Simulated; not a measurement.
# Ti_Mg (0) in a 54-atom cell of MgO (Fm-3m), part 2 of 2

Wanted: the geometry of Ti_Mg at charge 0 in MgO (Fm-3m), and the states that it brings. We take a cell of 54 host atoms with 1 Mg taken out and 1 Ti put in.

Plane-wave PAW DFT, r2SCAN; relaxation and single points of a defect supercell.

So far: The structure; Geometry, r2SCAN.

**2. Geometry, r2SCAN (continued)**

Level of this step: plane-wave PAW DFT, r2SCAN; relaxation of all atoms of a defect supercell; PAW set soft_1.

The steps of the relaxation:

| step | energy less that of the first step (eV) | largest force component (eV/Å) |
| --- | --- | --- |
| 1 | 0.0000 | 1.5183 |
| 2 | -0.6483 | 0.5747 |
| 3 | -0.9486 | 0.0849 |
| 4 | -0.9490 | 0.1130 |
| 5 | -0.9529 | 0.0212 |
| 6 | -0.9531 | 0.0179 |

The atoms that moved most (Å, from the sites as typed, ahead of the random displacement, the mean shift of all atoms taken out):

| atom | dx | dy | dz | length |
| --- | --- | --- | --- | --- |
| O46 | 0.002 | 0.053 | 0.002 | 0.053 |
| O32 | -0.002 | -0.053 | -0.002 | 0.053 |
| O44 | -0.053 | -0.002 | -0.001 | 0.053 |
| O34 | 0.053 | 0.002 | 0.001 | 0.053 |
| O50 | 0.001 | 0.002 | 0.052 | 0.052 |
| O28 | -0.001 | -0.002 | -0.052 | 0.052 |
| Mg33 | 0.004 | -0.008 | -0.008 | 0.012 |
| Mg15 | -0.004 | 0.008 | 0.008 | 0.012 |

The largest force component ends at 0.0179 eV/Å, within the tolerance of 0.02 eV/Å. The energy fell by 0.95 eV, counted from the randomly displaced start.

Neighbours of Ti51 at the end:

| atom | distance (Å) |
| --- | --- |
| O28 | 2.155 |
| O50 | 2.156 |
| O34 | 2.157 |
| O44 | 2.157 |
| O32 | 2.157 |
| O46 | 2.157 |
| Mg47 | 2.980 |
| Mg37 | 2.980 |
| Mg21 | 2.981 |
| Mg9 | 2.981 |
| Mg35 | 2.982 |
| Mg13 | 2.982 |
| Mg53 | 2.986 |
| Mg49 | 2.986 |
| Mg39 | 2.986 |
| Mg45 | 2.986 |

**3. Single point**

The relaxed structure is kept and the sampling changed to a 2×2×2 shifted mesh. This run also reports how far each state near the gap is spread, and the spin density at the nuclei.

The sampling is now a 2×2×2 shifted mesh.

q0_M2.point/input.yaml reads:

```yaml
crystal:
  checkpoint: "../q0_M2.relax.run"
  host: checkpoint
basis:
  ecutwfc: 500
  xc_grid: 2
hamiltonian:
  xc: r2scan
  pseudopotentials: { kind: paw, paw: { folder: soft_1 } }
kpoints:
  mp_grid: { grid: [2, 2, 2], shift: [0.5, 0.5, 0.5] }
magnetization:
  spin_polarized: true
  initial_magnetization: 2
  spin_locking: { lock_magnetization: hard }
scf:
  occupations: { method: fermi_dirac, width: 0.01 }
  max_iter: 80
output:
  forces: true
  eigenvalues: true
  charged_corrections:
    epsilon: 3.24
    static_epsilon: 10.37
    defect_position: [0.666667, 0.666667, 0.333333]
  eigenstates: { localisation: true }
  populations: true
  efg: {}
  band_densities: [{ bands: [v1, v1] }, { bands: [c1, c1] }]
  write_density: true
  write_potential: true
  volumetric_format: npy
checkpoint:
  read: "../q0_M2.relax.run"
  write: "../q0_M2.point.run"
  compress: false
  write_wavefunctions: false
  write_every: 100000
```

Launch:

```console
$ dft run input.yaml --threads 4 --pin off --max-ram 15073MiB --backend cpu --events-out ev --progress --plain --runs-dir out
```

Numbers of over 12 decimals in the logs are rounded to 6 here.

What it wrote:

```text
[...]
crystal.checkpoint: the structure is that of <dir>, a `relax` run, at its step 6: its result, under r2scan at a charge of 0 e; 54 atoms read, 1 with a starting moment; crystal.structure_sha256 for this input is
[...]
Crystal: 54 atoms, lattice volume = 502.776 Å³
Basis set: ecut = 500 eV, 12675 PW (Γ), exchange–correlation on 144×144×144 points (8 copies of the dense FFT grid, shifted against one another)
Bands: 272, of which v1, the nominal top of the filled ones, is band 217 counted from 1 (216 counted from 0)
Symmetry: 1 space group operations
[...]
k-points: 4 of 8 (time reversal used)
[...]
Stability of the state it starts from, as read at its close in the collinear treatment: not read, because the mixer in use, unlike msr1, does not test its closes by its own steps (another_mixer); its run was given moments
Starting moments: Σ|m| = 2 μB on 1 of 54 sites; this step starts from the density that it was given
[...]
SCF iter   8: F=-68030.812679 eV  HF=-68030.812679 eV  |F-HF|=8.40e-9  |Δ(HF+E_count)|=   1.43e-7  Δρ=2.20e-6 (↑2.09e-6 ↓2.20e-6)  dr2=5.38e-8  dr2_τ=1.16e-9  dr2_m=8.05e-10  M=2.000 μB ∫|m|=2.079 μB  ethr=2.30e-11  ⟨swp⟩=8.8  Hψ=13569  notcnv=0
SCF 1 converged in 8 iterations: F = -68030.812679 eV  dr2 = 5.38e-8
[...]
this state was not tested for a lower state beside it, because the mixer in use, unlike msr1, does not test its closes by its own steps (another_mixer; see scf.mixing.algorithm and scf.lower_state_search)
SCF converged after 8 iterations
Magnetization: 2.0000 μB (218.0000 up, 216.0000 down)
Absolute magnetization: 2.0817 μB (∫|ρ↑−ρ↓|, with the PAW one-centre terms)
[...]
Per-site moments (μB) at R_I (Å): [(2.920502985836603e-6, 0.849179), (0.00067509, 0.866137), (2.3889514823738358e-6, 0.867115), [... 51 left out ...]
Free energy (F): -68030.812679 eV
[...]
Internal energy: -68030.812679 eV  (E = F + TS)
E sigma→0 (E₀):  -68030.812679 eV
Fermi energy:    13.120278 (↑ 13.120278, ↓ 10.936773) eV
[...]
--- Forces (eV/Å), atoms counted from 1 ---
  atom   1  Mg    -0.00337090     0.00489414    -0.00606194
  atom   2  O     -0.00021493    -0.00064828     0.00697377
  [... 6 atoms left out ...]
  atom   9  Mg     0.00198065    -0.00569651     0.01714612
  [... 3 atoms left out ...]
  atom  13  Mg     0.00446388     0.01217766    -0.00703407
  [... 14 atoms left out ...]
  atom  28  O     -0.02816172    -0.01209656    -0.03892277
  [... 3 atoms left out ...]
  atom  32  O     -0.02054237    -0.03648839    -0.01095193
  [... 1 atom left out ...]
  atom  34  O      0.02768897     0.02247641     0.02889576
  [... 2 atoms left out ...]
  atom  37  Mg    -0.00453278     0.00133482    -0.00097346
  [... 6 atoms left out ...]
  atom  44  O     -0.02691593    -0.02301222    -0.02953095
  [... 1 atom left out ...]
  atom  46  O      0.02145004     0.03552600     0.01015286
  [... 3 atoms left out ...]
  atom  50  O      0.02894372     0.01141140     0.03747035
  atom  51  Ti     0.00022522    -0.00046506    -0.00065787
  [... 3 atoms left out ...]
  max |Σ_I F_I| component: 3.35e-2 eV/Å
--- PAW observables at the nuclei: V_zz in 10²¹ V/m², potentials from the cell's mean, atoms counted from 1 ---
  [... 16 lines on atoms farther from the defect left out ...]
  atom   9  Mg V_zz =    +0.116766   η = 0.3805   by run symmetry: allowed
            electrostatic potential = -1105.760587 V   contact ρ = 7811.503355 e/Å³   contact ρ_s (e/Å³): all electrons -0.006573, valence -0.006258
  [... 6 lines on atoms farther from the defect left out ...]
  atom  13  Mg V_zz =    +0.116479   η = 0.3750   by run symmetry: allowed
[...]
atom  28  O  V_zz =    -0.584746   η = 0.7058   by run symmetry: allowed
[...]
atom  32  O  V_zz =    -0.572582   η = 0.6642   by run symmetry: allowed
[...]
atom  34  O  V_zz =    -0.570914   η = 0.6736   by run symmetry: allowed
[...]
atom  37  Mg V_zz =    +0.113925   η = 0.4023   by run symmetry: allowed
[...]
atom  44  O  V_zz =    -0.571197   η = 0.6683   by run symmetry: allowed
[...]
atom  46  O  V_zz =    -0.573250   η = 0.6613   by run symmetry: allowed
[...]
atom  50  O  V_zz =    -0.585763   η = 0.6990   by run symmetry: allowed
[...]
atom  51  Ti V_zz =    +5.743041   η = 0.0408   by run symmetry: allowed
[...]
--- Band table (eV; the first three rows and the last of 8) ---
[...]
[... further k-points left out ...]
--- Löwdin populations: 54 sites ---
  site symbol       q [e]    m [muB]
     0     Mg      8.4351    -0.0000
     1      O      7.4249     0.0002
  [... 6 atoms left out ...]
     8     Mg      8.4306     0.0004
  [... 3 atoms left out ...]
    12     Mg      8.4306     0.0004
  [... 14 atoms left out ...]
    27      O      7.3203     0.0121
  [... 3 atoms left out ...]
    31      O      7.3209     0.0124
  [... 1 atom left out ...]
    33      O      7.3207     0.0122
  [... 2 atoms left out ...]
    36     Mg      8.4307     0.0004
  [... 6 atoms left out ...]
    43      O      7.3207     0.0122
  [... 1 atom left out ...]
    45      O      7.3209     0.0124
  [... 3 atoms left out ...]
    49      O      7.3204     0.0121
    50     Ti     11.2271     1.8797
  [... 3 atoms left out ...]
  spilling = 0.008437 (of n_electrons = 434.000000)
--- Band densities, each state counted as filled ---
  window                                       electrons  max residual (eV)  cut levels
  bands: [v1, v1]                    1.000000 + 1.000000             2.6e-5           0
  bands: [c1, c1]                    1.000000 + 1.000000             2.1e-5           0
```

Wall time 2.6 min (4 threads of Intel Xeon Platinum 8259CL at 2.50GHz (Skylake/Cascade Lake), shared host); peak memory 3.9 GiB.

Under r2SCAN at a 2×2×2 shifted mesh the largest force component on this structure is 0.04 eV/Å.

From eigenstates.tsv, first k-point; energies on the run's zero. The participation number counts the atoms that a state is spread over, of 54; bands count from 0.

| spin | band | energy (eV) | occupation | participation | largest share on | share |
| --- | --- | --- | --- | --- | --- | --- |
| down | 210 | 7.326 | 1.00 | 25.8 | O10 | 0.05 |
| down | 211 | 7.419 | 1.00 | 31.4 | O12 | 0.04 |
| down | 212 | 7.502 | 1.00 | 30.1 | O24 | 0.04 |
| down | 213 | 7.502 | 1.00 | 30.0 | O26 | 0.04 |
| down | 214 | 7.814 | 1.00 | 30.2 | O24 | 0.04 |
| down | 215 | 7.814 | 1.00 | 30.2 | O12 | 0.04 |
| down | 216 | 14.053 | 0.00 | 53.8 | O26 | 0.02 |
| down | 217 | 14.450 | 0.00 | 2.0 | Ti51 | 0.71 |
| down | 218 | 15.395 | 0.00 | 2.2 | Ti51 | 0.67 |
| down | 219 | 15.398 | 0.00 | 2.2 | Ti51 | 0.67 |
| down | 220 | 15.994 | 0.00 | 53.2 | O20 | 0.02 |
| up | 212 | 7.490 | 1.00 | 29.7 | O24 | 0.05 |
| up | 213 | 7.491 | 1.00 | 29.5 | O26 | 0.04 |
| up | 214 | 7.804 | 1.00 | 30.0 | O24 | 0.04 |
| up | 215 | 7.804 | 1.00 | 30.0 | O12 | 0.04 |
| up | 216 | 12.588 | 1.00 | 1.7 | Ti51 | 0.77 |
| up | 217 | 12.591 | 1.00 | 1.7 | Ti51 | 0.77 |
| up | 218 | 13.588 | 0.00 | 1.7 | Ti51 | 0.75 |
| up | 219 | 14.012 | 0.00 | 53.8 | O26 | 0.02 |
| up | 220 | 15.946 | 0.00 | 53.3 | O6 | 0.02 |
| up | 221 | 16.076 | 0.00 | 2.1 | Ti51 | 0.68 |
| up | 222 | 16.089 | 0.00 | 2.1 | Ti51 | 0.68 |

Under r2SCAN at the first k-point of a 2×2×2 shifted mesh, the highest filled state is spin up, spread over 2 of 54 atoms, and the lowest empty one, 1.00 eV above it, is spin up, spread over 2 of 54 atoms.

Valence electrons by atom (Löwdin), nearest atoms first, with the excess over far atoms of the same element, which can also hold differences between inequivalent host sites (the log counts sites from 0):

| atom | distance from the centre (Å) | electrons | excess |
| --- | --- | --- | --- |
| Ti51 | 0.01 | 11.227 | - |
| O50 | 2.15 | 7.320 | -0.105 |
| O44 | 2.15 | 7.321 | -0.104 |
| O46 | 2.15 | 7.321 | -0.104 |
| O32 | 2.16 | 7.321 | -0.104 |
| O28 | 2.16 | 7.320 | -0.105 |
| O34 | 2.16 | 7.321 | -0.104 |
| Mg13 | 2.98 | 8.431 | -0.005 |

The largest moments in the atoms' spheres: Ti51 1.31, O32 0.02, O46 0.02, O34 0.02, O44 0.02, O28 0.02 μB.

Contact couplings A = (2/3) μ0 ge μB gN μN ρs / (2S h), for each element's most abundant magnetic isotope:

| atom | isotope | distance from the centre (Å) | contact spin density (e/Å³) | A (MHz) |
| --- | --- | --- | --- | --- |
| Ti51 | 47Ti | 0.01 | -1.31 | 24.4 |
| O34 | 17O | 2.16 | 0.0318 | -1.4 |
| O44 | 17O | 2.15 | 0.0317 | -1.4 |
| O32 | 17O | 2.16 | 0.0314 | -1.4 |
| O46 | 17O | 2.15 | 0.0314 | -1.4 |
| O28 | 17O | 2.16 | 0.0314 | -1.4 |
| O50 | 17O | 2.15 | 0.0313 | -1.4 |
| O2 | 17O | 4.70 | 0.0158 | -0.7 |
| O4 | 17O | 4.70 | 0.0158 | -0.7 |
| O42 | 17O | 4.70 | 0.0156 | -0.7 |

Spin density in the ac plane at fractional y = 0.667, through the centre, with atoms of Mg and Ti within 0.45 Å of it.

Ten even steps from '_' (0.0 e/Å³) to '@' (1.3 e/Å³), each cell a mean:
```
__________________________________________________
__________________________________________________
__________________________________________________
__________________________________________________
__________________________________________________
__________________________________________________
__________________________________________________
__________________________________________________
__________________________________________________
__________________________________________________
__________________________________________________
__________________________________________________
______________________________..__________________
____________________________..----________________
__________________________..--++##::______________
____________________________::**@@##--..__________
______________________________..++%%**--__________
________________________________::++==::__________
__________________________________..::____________
__________________________________________________
__________________________________________________
__________________________________________________
__________________________________________________
__________________________________________________
```
Columns run along a (8.9 Å), rows up along c (8.9 Å). Atoms in or near the plane, at fractional coordinates: Mg at (0.00, 0.00), Mg at (0.00, 0.33), Mg at (0.00, 0.67), Mg at (0.33, 0.00), Mg at (0.33, 0.33), Mg at (0.33, 0.67), Mg at (0.67, 0.00), Ti at (0.67, 0.33), Mg at (0.67, 0.67).

Electrostatic potential energy in the ac plane at fractional y = 0.667, through the centre, with atoms of Mg and Ti within 0.45 Å of it. With pseudopotentials it is smooth inside the atoms' cores, unlike the true potential.

Values in eV, 13 rows by 16 columns, each cell a mean:
```
-53 -20   8  10  -5 -47 -36   4  11   4 -35 -50  -5  10   8 -19
  4   4   9  11  11   6   3   8  11  11   8   3   6  10  12  10
  9  11  11   8   4   7  11  11   9   5   5  10  11  10   7   4
-32   4  11   4 -36 -45  -4  10   8 -19 -52 -18   8  10  -5 -48
-67 -19   9   9 -20 -65 -40   5  10  -4 -55 -58  -4  10   5 -39
 -8  -3   9  12   9  -3  -7   6  11  11   3  -8   3  10  11   7
 10  11  11  10   9  10  10  11   9   7   8  10  10  10   9   9
-11   9  11   4 -22 -20   5  11   6 -15 -19  -6   9  10  -1 -27
-68 -14   9   6 -36 -72 -31   7   8 -15 -29 -27  -4  10   0 -54
-30 -13   8  11   4 -23 -21   5  11   6 -13 -21  -8   9  10  -2
  9   9  10  11  11  10   9  10  11  10   9   7   7  10  11  10
  3  11  11   6  -6  -2   9  12   9  -1  -5   7  11  10   3  -7
-53  -3  10   5 -41 -64 -18   9   9 -19 -66 -36   5  10  -4 -58
```
Columns run along a (8.9 Å; values clipped at the 3rd and 97th percentile), rows up along c (8.9 Å). Atoms in or near the plane, at fractional coordinates: Mg at (0.00, 0.00), Mg at (0.00, 0.33), Mg at (0.00, 0.67), Mg at (0.33, 0.00), Mg at (0.33, 0.33), Mg at (0.33, 0.67), Mg at (0.67, 0.00), Ti at (0.67, 0.33), Mg at (0.67, 0.67).

Valence density in the ac plane at fractional y = 0.667, through the centre, with atoms of Mg and Ti within 0.45 Å of it. It is the smooth field of the valence electrons, not physical close to the nuclei.

Values in e/Å³, 13 rows by 16 columns, each cell a mean:
```
10  2  0  0  1  9  4  0  0  0  6  8  0  0  0  2
 0  0  0  0  0  0  0  0  0  0  0  0  0  0  0  0
 0  0  0  0  0  0  0  0  0  0  0  0  0  0  0  0
 5  0  0  0  4  8  1  0  0  2 10  2  0  0  0  7
16  2  0  0  2 17  5  0  0  1 12 11  0  0  0  7
 1  0  0  0  0  0  1  0  0  0  0  1  0  0  0  0
 0  0  0  0  0  0  0  0  0  0  0  0  0  0  0  0
 1  0  0  0  2  2  0  0  0  2  4  1  0  0  0  3
17  1  0  0  5 20  4  0  0  2  9  7  1  0  0 10
 4  1  0  0  0  3  2  0  0  0  2  4  1  0  0  0
 0  0  0  0  0  0  0  0  0  0  0  0  0  0  0  0
 0  0  0  0  1  0  0  0  0  0  1  0  0  0  0  1
12  1  0  0  5 16  2  0  0  2 15  6  0  0  0 11
```
Columns run along a (8.9 Å), rows up along c (8.9 Å). Atoms in or near the plane, at fractional coordinates: Mg at (0.00, 0.00), Mg at (0.00, 0.33), Mg at (0.00, 0.67), Mg at (0.33, 0.00), Mg at (0.33, 0.33), Mg at (0.33, 0.67), Mg at (0.67, 0.00), Ti at (0.67, 0.33), Mg at (0.67, 0.67).

From the caveats of place-levels on the r2SCAN run of this state at a 2×2×2 shifted mesh, each cut to its opening words:

- charge 0 (2 μB): its alignment with the host at atomic sites is doubtful: the cell is too small to show whether the defect's potential has decayed: take a larger one
- charge 0 (2 μB): flagged: stability check not made

**4. Outcome**

```yaml
charge: 0
total_moment: 2.00 μB, locked in the input
energy_gained_in_the_first_finished_relaxation_of_this_state_as_set_up: 0.95 eV, from the randomly displaced start
largest_displacement_from_the_ideal_sites: 0.05 Å
neighbours_of_ti51: O 2.16, O 2.16, O 2.16, O 2.16, O 2.16, O 2.16 Å
move_of_ti51_off_its_site: 0.00 Å
highest_filled_state_at_the_first_k_point: spin up, spread over 2 of 54 atoms
lowest_empty_state_at_the_first_k_point: 1.00 eV above it, spin up, spread over 2 of 54 atoms
largest_moment_in_an_atom_s_sphere: 1.31 μB on Ti51
largest_contact_hyperfine_coupling: 24 MHz (47Ti, Ti51)
```

**Reading.** At charge 0 the cell relaxes by 0.95 eV from its start (a figure that depends in part on that start) in its first finished relaxation; after the last one (r2SCAN) atoms stand up to 0.05 Å from the ideal sites; at the first k-point the highest filled state is spread over 2 of 54 atoms and the lowest empty one lies 1.00 eV above it. place-levels (r2SCAN) holds charge 0 at 2 μB (lowest) and 0 μB (1.39 eV over the lowest), and puts (+1/0) at 4.22 eV and (0/−1) at 5.68 eV (with band filling) above the valence top, with a gap of 5.68 eV. The energy fell by 0.953 eV from the randomly displaced start; against the sites as typed, O46 ends farthest off, by 0.05 Å, once the mean shift is taken out. Keep in mind: the images are only 8.9 Å apart; r2SCAN makes the gap too small and tends to spread out bound carriers.

[Logs are printed without paths, hosts, clocks, repeated set-up lines and the standing remarks that a program may print on its own settings, such as how far it seeks lower states.]

[Hosts, paths, dates, database ids (printed as entryN), source tags and the programs' standing remarks are cut or masked in the printed files.]

[A defect's name tells the site on which it was built; relaxed atoms can leave that site.]

[For some hosts the program warned that the k-mesh of the response run may be too coarse for force constants and the static dielectric constant; such warnings are not shown here.]
